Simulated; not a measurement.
# Ti_Si in Si3N4 (P6_3/m), charge −1

Wanted: the geometry of Ti_Si at charge −1 in Si3N4 (P6_3/m), and the states that it brings. We take a cell of 126 host atoms with 1 Si taken out and 1 Ti put in.

Program: an electronic-structure code. Level of theory: plane-wave PAW DFT, PBEsol; relaxation and single points of a defect supercell at fixed charge in a uniform background. Results are calculated unless marked as measured.

## Step 1: Starting point

The cell holds 126 atoms: 53 Si, 72 N and 1 Ti. Cell: a = 13.206 Å, b = 13.206 Å, c = 8.731 Å, α = 90.0°, β = 90.0°, γ = 120.0°. It derives from Si3N4 (space group P6_3/m). Nearest the centre at fractional (0.353, 0.473, 0.583): Ti44 at 0.00 Å, N62 at 1.73 Å, N113 at 1.74 Å, N71 at 1.74 Å, N67 at 1.74 Å, Si86 at 2.91 Å, Si2 at 2.91 Å, Si56 at 3.00 Å. The cell carries charge −1.

Known beforehand: the electronic dielectric constant, (4.29, 4.29, 4.37), and the static one, (8.29, 8.29, 8.25), from a response run on this crystal (DFPT, PBEsol) at that run's own cell.

The cell's shortest repeat is 8.7 Å.

The run is spin-polarised, with the moment locked to 1 μB.

## Step 2: Geometry, PBEsol

Each atom starts 0.05 Å or so off its site in a random direction: a symmetric start keeps its symmetry, and would miss off-centre moves and Jahn–Teller distortions. Forces are taken at one point at (¼, ¼, ¼). The cell holds 1 electron more than the neutral one, with a uniform background that keeps it neutral on the whole. The electron count is odd, so at least one spin is unpaired; this run locks the moment at 1 μB.

Input file qm1_M1.relax/input.yaml:

```yaml
crystal:
  lattice:
    - [11.43668588, 6.60297367, 0.0]
    - [-11.43668588, 6.60297367, 0.0]
    - [0.0, 0.0, 8.73076733]
  atoms:
    - { symbol: Si, position: [0.01950046, 0.80655545, 0.25] }
    - { symbol: Si, position: [0.3528338, 0.47322211, 0.25] }
    - { symbol: Si, position: [0.68616713, 0.13988878, 0.25] }
    - { symbol: Si, position: [0.21294502, 0.01950046, 0.08333333] }
    - { symbol: Si, position: [0.54627835, 0.68616713, 0.08333333] }
    - { symbol: Si, position: [0.87961168, 0.3528338, 0.08333333] }
    - { symbol: Si, position: [0.13988878, 0.45372165, 0.08333333] }
    - { symbol: Si, position: [0.47322211, 0.12038832, 0.08333333] }
    - { symbol: Si, position: [0.80655545, 0.78705498, 0.08333333] }
    - { symbol: Si, position: [0.19344455, 0.21294502, 0.25] }
    - { symbol: Si, position: [0.52677789, 0.87961168, 0.25] }
    - { symbol: Si, position: [0.86011122, 0.54627835, 0.25] }
    - { symbol: Si, position: [0.12038832, 0.6471662, 0.25] }
    - { symbol: Si, position: [0.45372165, 0.31383287, 0.25] }
    - { symbol: Si, position: [0.78705498, 0.98049954, 0.25] }
    - { symbol: Si, position: [0.31383287, 0.86011122, 0.08333333] }
    - { symbol: Si, position: [0.6471662, 0.52677789, 0.08333333] }
    - { symbol: Si, position: [0.98049954, 0.19344455, 0.08333333] }
    - { symbol: "N", position: [0.0, 0.66666667, 0.25] }
    - { symbol: "N", position: [0.33333333, 0.33333333, 0.25] }
    - { symbol: "N", position: [0.66666667, 0.0, 0.25] }
    - { symbol: "N", position: [0.0, 0.33333333, 0.08333333] }
    - { symbol: "N", position: [0.33333333, 0.0, 0.08333333] }
    - { symbol: "N", position: [0.66666667, 0.66666667, 0.08333333] }
    - { symbol: "N", position: [0.21345843, 0.45653274, 0.25] }
    - { symbol: "N", position: [0.54679176, 0.12319941, 0.25] }
    - { symbol: "N", position: [0.8801251, 0.78986608, 0.25] }
    - { symbol: "N", position: [0.09025902, 0.8801251, 0.08333333] }
    - { symbol: "N", position: [0.42359235, 0.54679176, 0.08333333] }
    - { symbol: "N", position: [0.75692569, 0.21345843, 0.08333333] }
    - { symbol: "N", position: [0.12319941, 0.57640765, 0.08333333] }
    - { symbol: "N", position: [0.45653274, 0.24307431, 0.08333333] }
    - { symbol: "N", position: [0.78986608, 0.90974098, 0.08333333] }
    - { symbol: "N", position: [0.21013392, 0.09025902, 0.25] }
    - { symbol: "N", position: [0.54346726, 0.75692569, 0.25] }
    - { symbol: "N", position: [0.87680059, 0.42359235, 0.25] }
    - { symbol: "N", position: [0.1198749, 0.21013392, 0.08333333] }
    - { symbol: "N", position: [0.45320824, 0.87680059, 0.08333333] }
    - { symbol: "N", position: [0.78654157, 0.54346726, 0.08333333] }
    - { symbol: "N", position: [0.24307431, 0.78654157, 0.25] }
    - { symbol: "N", position: [0.57640765, 0.45320824, 0.25] }
    - { symbol: "N", position: [0.90974098, 0.1198749, 0.25] }
    - { symbol: Si, position: [0.01950046, 0.80655545, 0.58333333] }
    - { symbol: Ti, position: [0.3528338, 0.47322211, 0.58333333], spin: 1.0 }
    - { symbol: Si, position: [0.68616713, 0.13988878, 0.58333333] }
    - { symbol: Si, position: [0.21294502, 0.01950046, 0.41666667] }
    - { symbol: Si, position: [0.54627835, 0.68616713, 0.41666667] }
    - { symbol: Si, position: [0.87961168, 0.3528338, 0.41666667] }
    - { symbol: Si, position: [0.13988878, 0.45372165, 0.41666667] }
    - { symbol: Si, position: [0.47322211, 0.12038832, 0.41666667] }
    - { symbol: Si, position: [0.80655545, 0.78705498, 0.41666667] }
    - { symbol: Si, position: [0.19344455, 0.21294502, 0.58333333] }
    - { symbol: Si, position: [0.52677789, 0.87961168, 0.58333333] }
    - { symbol: Si, position: [0.86011122, 0.54627835, 0.58333333] }
    - { symbol: Si, position: [0.12038832, 0.6471662, 0.58333333] }
    - { symbol: Si, position: [0.45372165, 0.31383287, 0.58333333] }
    - { symbol: Si, position: [0.78705498, 0.98049954, 0.58333333] }
    - { symbol: Si, position: [0.31383287, 0.86011122, 0.41666667] }
    - { symbol: Si, position: [0.6471662, 0.52677789, 0.41666667] }
    - { symbol: Si, position: [0.98049954, 0.19344455, 0.41666667] }
    - { symbol: "N", position: [0.0, 0.66666667, 0.58333333] }
    - { symbol: "N", position: [0.33333333, 0.33333333, 0.58333333] }
    - { symbol: "N", position: [0.66666667, 0.0, 0.58333333] }
    - { symbol: "N", position: [0.0, 0.33333333, 0.41666667] }
    - { symbol: "N", position: [0.33333333, 0.0, 0.41666667] }
    - { symbol: "N", position: [0.66666667, 0.66666667, 0.41666667] }
    - { symbol: "N", position: [0.21345843, 0.45653274, 0.58333333] }
    - { symbol: "N", position: [0.54679176, 0.12319941, 0.58333333] }
    - { symbol: "N", position: [0.8801251, 0.78986608, 0.58333333] }
    - { symbol: "N", position: [0.09025902, 0.8801251, 0.41666667] }
    - { symbol: "N", position: [0.42359235, 0.54679176, 0.41666667] }
    - { symbol: "N", position: [0.75692569, 0.21345843, 0.41666667] }
    - { symbol: "N", position: [0.12319941, 0.57640765, 0.41666667] }
    - { symbol: "N", position: [0.45653274, 0.24307431, 0.41666667] }
    - { symbol: "N", position: [0.78986608, 0.90974098, 0.41666667] }
    - { symbol: "N", position: [0.21013392, 0.09025902, 0.58333333] }
    - { symbol: "N", position: [0.54346726, 0.75692569, 0.58333333] }
    - { symbol: "N", position: [0.87680059, 0.42359235, 0.58333333] }
    - { symbol: "N", position: [0.1198749, 0.21013392, 0.41666667] }
    - { symbol: "N", position: [0.45320824, 0.87680059, 0.41666667] }
    - { symbol: "N", position: [0.78654157, 0.54346726, 0.41666667] }
    - { symbol: "N", position: [0.24307431, 0.78654157, 0.58333333] }
    - { symbol: "N", position: [0.57640765, 0.45320824, 0.58333333] }
    - { symbol: "N", position: [0.90974098, 0.1198749, 0.58333333] }
    - { symbol: Si, position: [0.01950046, 0.80655545, 0.91666667] }
    - { symbol: Si, position: [0.3528338, 0.47322211, 0.91666667] }
    - { symbol: Si, position: [0.68616713, 0.13988878, 0.91666667] }
    - { symbol: Si, position: [0.21294502, 0.01950046, 0.75] }
    - { symbol: Si, position: [0.54627835, 0.68616713, 0.75] }
    - { symbol: Si, position: [0.87961168, 0.3528338, 0.75] }
    - { symbol: Si, position: [0.13988878, 0.45372165, 0.75] }
    - { symbol: Si, position: [0.47322211, 0.12038832, 0.75] }
    - { symbol: Si, position: [0.80655545, 0.78705498, 0.75] }
    - { symbol: Si, position: [0.19344455, 0.21294502, 0.91666667] }
    - { symbol: Si, position: [0.52677789, 0.87961168, 0.91666667] }
    - { symbol: Si, position: [0.86011122, 0.54627835, 0.91666667] }
    - { symbol: Si, position: [0.12038832, 0.6471662, 0.91666667] }
    - { symbol: Si, position: [0.45372165, 0.31383287, 0.91666667] }
    - { symbol: Si, position: [0.78705498, 0.98049954, 0.91666667] }
    - { symbol: Si, position: [0.31383287, 0.86011122, 0.75] }
    - { symbol: Si, position: [0.6471662, 0.52677789, 0.75] }
    - { symbol: Si, position: [0.98049954, 0.19344455, 0.75] }
    - { symbol: "N", position: [0.0, 0.66666667, 0.91666667] }
    - { symbol: "N", position: [0.33333333, 0.33333333, 0.91666667] }
    - { symbol: "N", position: [0.66666667, 0.0, 0.91666667] }
    - { symbol: "N", position: [0.0, 0.33333333, 0.75] }
    - { symbol: "N", position: [0.33333333, 0.0, 0.75] }
    - { symbol: "N", position: [0.66666667, 0.66666667, 0.75] }
    - { symbol: "N", position: [0.21345843, 0.45653274, 0.91666667] }
    - { symbol: "N", position: [0.54679176, 0.12319941, 0.91666667] }
    - { symbol: "N", position: [0.8801251, 0.78986608, 0.91666667] }
    - { symbol: "N", position: [0.09025902, 0.8801251, 0.75] }
    - { symbol: "N", position: [0.42359235, 0.54679176, 0.75] }
    - { symbol: "N", position: [0.75692569, 0.21345843, 0.75] }
    - { symbol: "N", position: [0.12319941, 0.57640765, 0.75] }
    - { symbol: "N", position: [0.45653274, 0.24307431, 0.75] }
    - { symbol: "N", position: [0.78986608, 0.90974098, 0.75] }
    - { symbol: "N", position: [0.21013392, 0.09025902, 0.91666667] }
    - { symbol: "N", position: [0.54346726, 0.75692569, 0.91666667] }
    - { symbol: "N", position: [0.87680059, 0.42359235, 0.91666667] }
    - { symbol: "N", position: [0.1198749, 0.21013392, 0.75] }
    - { symbol: "N", position: [0.45320824, 0.87680059, 0.75] }
    - { symbol: "N", position: [0.78654157, 0.54346726, 0.75] }
    - { symbol: "N", position: [0.24307431, 0.78654157, 0.91666667] }
    - { symbol: "N", position: [0.57640765, 0.45320824, 0.91666667] }
    - { symbol: "N", position: [0.90974098, 0.1198749, 0.91666667] }
  host:
    repeats: [1, 1, 3]
    atoms:
      - { symbol: Si, position: [0.01950046, 0.80655545, 0.75] }
      - { symbol: Si, position: [0.3528338, 0.47322211, 0.75] }
      # ... 40 more atoms of the perfect host
total_charge: -1
basis:
  ecutwfc: 420
  xc_grid: 2
hamiltonian:
  xc: pbesol
  pseudopotentials: { kind: paw, paw: { folder: soft_1 }, xc_functional: pbe }
kpoints:
  mp_grid: { grid: [1, 1, 1], shift: [0.25, 0.25, 0.25] }
magnetization:
  spin_polarized: true
  initial_magnetization: 1
  spin_locking: { lock_magnetization: hard }
scf:
  occupations: { method: fixed }
  max_iter: 60
output:
  forces: true
  charged_corrections:
    epsilon: [4.29, 4.29, 4.37]
    static_epsilon: [8.29, 8.29, 8.25]
    defect_position: [0.352834, 0.473222, 0.583333]
relax:
  f_tol: 0.02
  max_steps: 80
  random_displacement: { amplitude: 0.05, seed: 1322 }
checkpoint:
  write: "../qm1_M1.relax.run"
  compress: false
  write_wavefunctions: true
  write_every: 100000
```

Launch:

```console
$ dft run input.yaml --threads 4 --pin off --max-ram 15073MiB --backend cpu --events-out ev --progress --plain --runs-dir out
```

Numbers of over 12 decimals in the logs are rounded to 6 here.

The log of the run:

```text
[... repeated set-up lines and file paths are left out, and long positions are rounded to six places ...]
Engine: dft, aarch64-unknown-linux-gnu
Pseudopotentials: kind: paw
Pseudopotential: Si, paw, valence charge 4, recommended cutoff 420 eV (normal), soft_1/Si.paw
Pseudopotential: N, paw, valence charge 5, recommended cutoff 420 eV (normal), soft_1/N.paw
Pseudopotential: Ti, paw, valence charge 12, recommended cutoff 420 eV (normal), soft_1/Ti.paw
Functional definition: PBEsol
  exchange = pbesol_x
  correlation = pbesol_c
Crystal: 126 atoms, lattice volume = 1318.628 Å³
Basis set: ecut = 420 eV, 25805 PW (Γ), exchange–correlation on 180×180×120 points (8 copies of the dense FFT grid, shifted against one another)
Bands: 419, of which v1, the nominal top of the filled ones, is band 293 counted from 1 (292 counted from 0)
Symmetry: 1 space group operations
k-points: 1
Non-local potential: Si, projectors of the file, l = 0: 2, l = 1: 2, l = 2: 1
Non-local potential: N, projectors of the file, l = 0: 2, l = 1: 2, l = 2: 1
Non-local potential: Ti, projectors of the file, l = 0: 3, l = 1: 2, l = 2: 3, l = 3: 1
PAW form: soft (Blöchl's): semilocal exchange-correlation on the pseudo side does not see the compensation charge
PAW frozen core: Si, regenerated for the run's functional, and the local potential with it (the file was generated under x = pbe(κ = 0.804, μ = 0.219515), c = pbe(β = 0.066725))
PAW frozen core: N, regenerated for the run's functional, and the local potential with it (the file was generated under x = pbe(κ = 0.804, μ = 0.219515), c = pbe(β = 0.066725))
PAW frozen core: Ti, regenerated for the run's functional, and the local potential with it (the file was generated under x = pbe(κ = 0.804, μ = 0.219515), c = pbe(β = 0.066725))
PAW one-centre angular grid: Si, 110 points (default); XC on 64 Gauss nodes
PAW one-centre angular grid: N, 110 points (default); XC on 64 Gauss nodes
PAW one-centre angular grid: Ti, 590 points (default); XC on 64 Gauss nodes
Initial density: superposition of atomic densities (chi_scale 0.1, normalization cell, long waves kept (reshape's long-wave potential 0.30 eV rms))
Starting moments: Σ|m| = 1 μB on 1 of 126 sites
Initial wavefunctions: pseudopotential atomic-orbital guess
Functional: x = pbesol(κ = 0.804, μ = 0.123457), c = pbesol(β = 0.046)
SCF iter   1: F=—  HF=-62899.889157 eV  |F-HF|=—  |Δ(HF+E_count)|=         —  Δρ=7.38e-2 (↑7.38e-2 ↓7.38e-2)  dr2=3.26e2  dr2_m=1.77e-1  M=1.000 μB ∫|m|=1.146 μB  β_m=0.30  ethr=3.10e-3  ⟨swp⟩=6.0  Hψ=3303  notcnv=0  defer=248
preconditioner: auto → Resta (q_TF=auto, 2.383 Å⁻¹)  ε∞=3.6  [insulator: Δε(μ)=0.491 eV  Ē_g=15.139 eV  n_scr=282 (ndim 8)  ℏωp=24.6 eV  f_vac=0.010  ε∞_Penn≈3.6]
spin=Collinear: Resta preconditioning applied to the charge; magnetization (m = ρ↑ − ρ↓) channel mixes plain (no charge-response kernel on spin).
SCF iter   2: F=—  HF=-62823.166578 eV  |F-HF|=—  |Δ(HF+E_count)|=    7.67e1  Δρ=3.86e-2 (↑3.85e-2 ↓3.86e-2)  dr2=8.65e1  dr2_m=1.25e-1  M=1.000 μB ∫|m|=1.092 μB  β_m=0.44  ethr=3.10e-3  ⟨swp⟩=4.0  Hψ=1461  notcnv=0  defer=248
SCF iter   3: F=—  HF=-62799.614593 eV  |F-HF|=—  |Δ(HF+E_count)|=    2.36e1  Δρ=1.46e-2 (↑1.46e-2 ↓1.46e-2)  dr2=5.54e0  dr2_m=7.80e-2  M=1.000 μB ∫|m|=1.183 μB  β_m=0.61  ethr=3.10e-3  ⟨swp⟩=5.0  Hψ=1750  notcnv=0  defer=246
SCF iter   4: F=—  HF=-62799.050176 eV  |F-HF|=—  |Δ(HF+E_count)|=   5.64e-1  Δρ=9.11e-3 (↑9.11e-3 ↓5.07e-3)  dr2=2.81e0  dr2_m=1.20e-1  M=1.000 μB ∫|m|=1.102 μB  β_m=0.56  ethr=9.48e-4  ⟨swp⟩=3.5  Hψ=1183  notcnv=0  defer=248
SCF iter   5: F=—  HF=-62798.835404 eV  |F-HF|=—  |Δ(HF+E_count)|=   2.15e-1  Δρ=5.12e-3 (↑5.12e-3 ↓1.63e-3)  dr2=1.15e0  dr2_m=5.16e-2  M=1.000 μB ∫|m|=1.127 μB  β_m=0.45  ethr=4.81e-4  ⟨swp⟩=5.0  Hψ=1767  notcnv=0  defer=247
[...]
NSCF: frozen V_eff on 1 k-points
[...]
SCF converged after 2 iterations
Magnetization: 1.0000 μB (293.0000 up, 292.0000 down)
Absolute magnetization: 1.1040 μB (∫|ρ↑−ρ↓|, with the PAW one-centre terms)
Spin contamination: 0.0026 ħ² per cell (⟨S²⟩ above its minimum at these occupations)
Per-site moments (μB) at R_I (Å): [(8.58654005721187e-5, 0.712528), (0.00485289, 0.688451), (5.740041852959958e-5, 0.711534), [... 123 left out ...]
Free energy (F): -62805.336428 eV
Harris-Foulkes:  -62805.336428 eV  (|F-HF|=2.37e-8)
Internal energy: -62805.336428 eV  (E = F + TS)
E sigma→0 (E₀):  -62805.336428 eV
Fermi energy:    11.375873 (↑ 11.375873, ↓ 8.017373) eV
--- Per-component energies (eV) ---
  E_band       = 318.302162
  E_kinetic    = 12219.270532
  E_local      = -19674.400993  (includes V_loc(G=0)·N_el)
  E_nonlocal   = 3720.582435
  E_hartree    = 7036.839381
  E_xc         = -7447.429596
  E_vxc        = -8246.940567  (∫ρ·V_xc dr)
  E_paw        = -36317.998682  (= ΣΔE_a)
  E_vpaw       = -1773.953610  (= ΣTr[D̂ρ^β])
  E_aug_tail   = 0.064704  (compensation charges beyond the density's cutoff)
  E_ewald      = -22346.099426
  E_core_change = 3.835216  (= ΣΔE_core)
  E_smearing   = -0.000000  (= −TS)
  E_closure    = -0.000000  (closes the sum)
  E_deformation_potential = -16.383088  (in the stress; not in F)
  Σ components = -62805.336428   (vs F -62805.336428, Δ=0.00e0)
--- Forces (eV/Å), atoms counted from 1 ---
  atom   1  Si    -0.00098450    -0.00158768     0.00069875
  atom   2  Si     0.00246579    -0.00031802     0.00260391
  [... 41 atoms left out ...]
  atom  44  Ti     0.01806105    -0.01430184     0.00221099
  [... 2 atoms left out ...]
  atom  47  Si     0.00735531    -0.00196523     0.00366749
  [... 4 atoms left out ...]
  atom  52  Si     0.00239593     0.00199315     0.00009986
  [... 3 atoms left out ...]
  atom  56  Si     0.00441510     0.00867259     0.00007385
  [... 5 atoms left out ...]
  atom  62  N     -0.00996467    -0.00225623    -0.00014644
  [... 4 atoms left out ...]
  atom  67  N     -0.00922830    -0.00173687    -0.00010899
  [... 3 atoms left out ...]
  atom  71  N     -0.00279071     0.00446359    -0.01039972
  [... 14 atoms left out ...]
  atom  86  Si     0.00222957    -0.00020239    -0.00267061
  [... 26 atoms left out ...]
  atom 113  N     -0.00217859     0.00369682     0.00827307
  [... 13 atoms left out ...]
  max |Σ_I F_I| component: 4.72e-5 eV/Å
--- Charged-cell corrections in eV (Makov–Payne, q = -1.000 e, ε = [8.290, 8.290, 8.250]) ---
  F (periodic)     = -62805.336428  (uncorrected; the corrections below are reported, never added to it)
  E_corr1          = +0.218289  (monopole, q²α_M/2ε̄L, of the cell on which ε is isotropic)
  F Makov-Payne    = -62805.118139  (F + E_corr1; no measured alignment; for a localised charge, not one spread in a band: unchecked)
  no potential alignment in this run, which stands beside a crystal: run the host's input off dft write-host-input, and read the two finished runs by dft place-levels (neither reads a slab, a wire or a sheet, whose cell leaves a vacuum)
--- Band table (eV) ---
  k-point 0 ↑: bands = ["-46.4868", "-23.1466", "-23.0527", "-22.8492", [... 411 left out ...] "17.1414", "17.1887", "17.2163", "17.2261"]
  k-point 0 ↓: bands = ["-45.8472", "-22.7012", "-22.5988", "-21.8450", [... 411 left out ...] "17.1490", "17.1939", "17.2223", "17.2311"]
--- Relaxed structure (9 steps of the walk, 8 accepted, 0 SCFs on fresh bases) ---
  F+E_penalty+E_count = -62805.33642800 eV   max|allowed force component| = 1.806e-2 eV/Å
  atoms:
    - { symbol: Si, position: [0.018856, 0.805926, 0.249256] }
    - { symbol: Si, position: [0.351283, 0.473924, 0.245531] }
    [... 41 atoms left out ...]
    - { symbol: Ti, position: [0.369066, 0.479443, 0.583314] }
    [... 2 atoms left out ...]
    - { symbol: Si, position: [0.548747, 0.688864, 0.414357] }
    [... 4 atoms left out ...]
    - { symbol: Si, position: [0.191019, 0.208373, 0.583367] }
    [... 3 atoms left out ...]
    - { symbol: Si, position: [0.453497, 0.309975, 0.583345] }
    [... 5 atoms left out ...]
    - { symbol: N, position: [0.330764, 0.318134, 0.583405] }
    [... 4 atoms left out ...]
    - { symbol: N, position: [0.209229, 0.458061, 0.583336] }
    [... 3 atoms left out ...]
    - { symbol: N, position: [0.431969, 0.554264, 0.392879] }
    [... 14 atoms left out ...]
    - { symbol: Si, position: [0.351272, 0.473920, 0.921149] }
    [... 26 atoms left out ...]
    - { symbol: N, position: [0.431941, 0.554258, 0.773802] }
    [... 13 atoms left out ...]
```

It took 10 min on 4 threads of Arm Neoverse V1, shared host; peak memory 5.7 GiB; 41 min of CPU time.

Relaxation path:

```csv
step,energy less that of the first step (eV),largest force component (eV/Å)
1,0.0000,6.1205
2,-4.2617,3.1982
3,-6.5149,0.4684
4,-6.5063,0.5329
5,-6.5966,0.1428
6,-6.5987,0.0751
7,-6.5995,0.0479
8,-6.6000,0.0181
9,-6.6000,0.0181
```

Relaxation step 4 was tried and not accepted.

The atoms that moved most (Å, from the sites as typed, ahead of the random displacement, the mean shift of all atoms taken out):

```csv
atom,dx,dy,dz,length
N71,0.015,0.104,-0.208,0.233
N113,0.015,0.104,0.208,0.233
Ti44,0.119,0.148,0.000,0.190
N62,0.149,-0.118,0.001,0.190
N76,0.011,-0.100,0.000,0.100
N119,0.003,0.089,0.017,0.091
N35,0.003,0.089,-0.017,0.091
N83,-0.076,-0.023,0.000,0.079
```

The largest force component ends at 0.0181 eV/Å, within the tolerance of 0.02 eV/Å. The energy fell by 6.60 eV, counted from the randomly displaced start.

Neighbours of Ti44 at the end:

```csv
atom,distance (Å)
N71,1.900
N113,1.900
N62,1.928
N67,1.985
N83,2.844
Si2,2.956
Si86,2.957
Si56,2.958
Si47,2.982
Si89,2.982
```

(Continued in part 2 of 2.)

[Logs are printed without paths, hosts, clocks, repeated set-up lines and the standing remarks that a program may print on its own settings, such as how far it seeks lower states.]

[Hosts, paths, dates, database ids (printed as entryN), source tags and the programs' standing remarks are cut or masked in the printed files.]

[A defect's name tells the site on which it was built; relaxed atoms can leave that site.]

[For some hosts the program warned that the k-mesh of the response run may be too coarse for force constants and the static dielectric constant; such warnings are not shown here.]
